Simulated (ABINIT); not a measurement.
Related calculations, starting from BP (F-43m).

```xyz
2
Lattice="0.0000 2.2690 2.2690 2.2690 0.0000 2.2690 2.2690 2.2690 0.0000" Properties=species:S:1:pos:R:3 pbc="T T T"
B     0.0000    0.0000    0.0000
P     1.1345    1.1345    1.1345
```

The cell and positions come from the Crystallography Open Database and are kept as given unless a step says otherwise.

One G0W0 run on LDA (6×6×6 mesh, 132 bands, screening to 244.9 eV, Godby-Needs plasmon pole) corrected all points of the mesh. The rows give the lowest empty level at some of them and its correction, each set counted from its own valence top. Program: ABINIT 10.8.3.

```
               k point  LDA level (eV)  correction (eV)
 (0.500, 0.500, 0.000)           1.318            0.866
 (0.167, 0.167, 0.000)           2.403            0.920
                     Γ           3.386            0.907
(-0.333, 0.167, 0.000)           3.902            0.976
(-0.333, 0.333, 0.167)           4.432            1.009
```

Question: Fit the values against the LDA level by a straight line and predict the withheld point, (0.333, 0.167, 0.000) (LDA level = 2.899). How good is the prediction?

Least squares: the means are x = 3.088 and y = 0.936 eV; Σ(x − x̄)(y − ȳ) = 0.2563 and Σ(x − x̄)² = 6.161, so the slope is 0.0416.

correction: 0.807 +0.0416 x eV, with an r.m.s. residual of 0.021 eV. It predicts 0.928 eV; the run gave 0.931 eV, a miss of +0.003 eV, 2 % of the range of the series. The miss is well under the scatter of the fit, which is partly luck.

A rigid shift has slope zero. Here the lowest empty band is stretched by 4.2 %, and over these points the correction spans 0.14 eV.

Limits: not at the basis limit.

Measured cost of this study's runs, whether or not they are used above (ABINIT, LDA, BP, 2 atoms, cutoff 34 Ha), all on 4 MPI ranks of Arm Neoverse V2, shared host:

| run | k-mesh | bands | screening cutoff | frequencies | wall time |
| --- | --- | --- | --- | --- | --- |
| SCF | 8×8×8 | – | – | – | 3.3 s |
| states at fixed density | 6×6×6 | 140 | – | – | 13 s |
| screening | 6×6×6 | 132 | 9 Ha | plasmon pole | 46 s |
| G0W0 self-energy | 6×6×6 | 132 | 9 Ha | plasmon pole | 7.5 min |

Each time is that of one step. Some steps read the files of earlier runs, which need not all be listed here.

[Paths, hosts, dates, memory and timing lines, banners, echoed tables and standing remarks are left out of the program output.]

[Logs are printed without paths, hosts, clocks, repeated set-up lines and the standing remarks that a program may print on its own settings, such as how far it seeks lower states.]

[Runs of the session that timed out or met a known fault of the program may be left out.]

[Hosts, paths, dates, database ids (printed as entryN), source tags and the programs' standing remarks are cut or masked in the printed files.]

[G0W0 gaps are taken among the corrected bands and points alone; a level outside them can change the order at an edge.]

[Where the unnamed code stands beside ABINIT at settings called matched, ABINIT's density can come from a denser mesh and the files from another edition; pairs whose starting gaps differed by over 0.03 eV were left out, so agreement reads better than it is.]
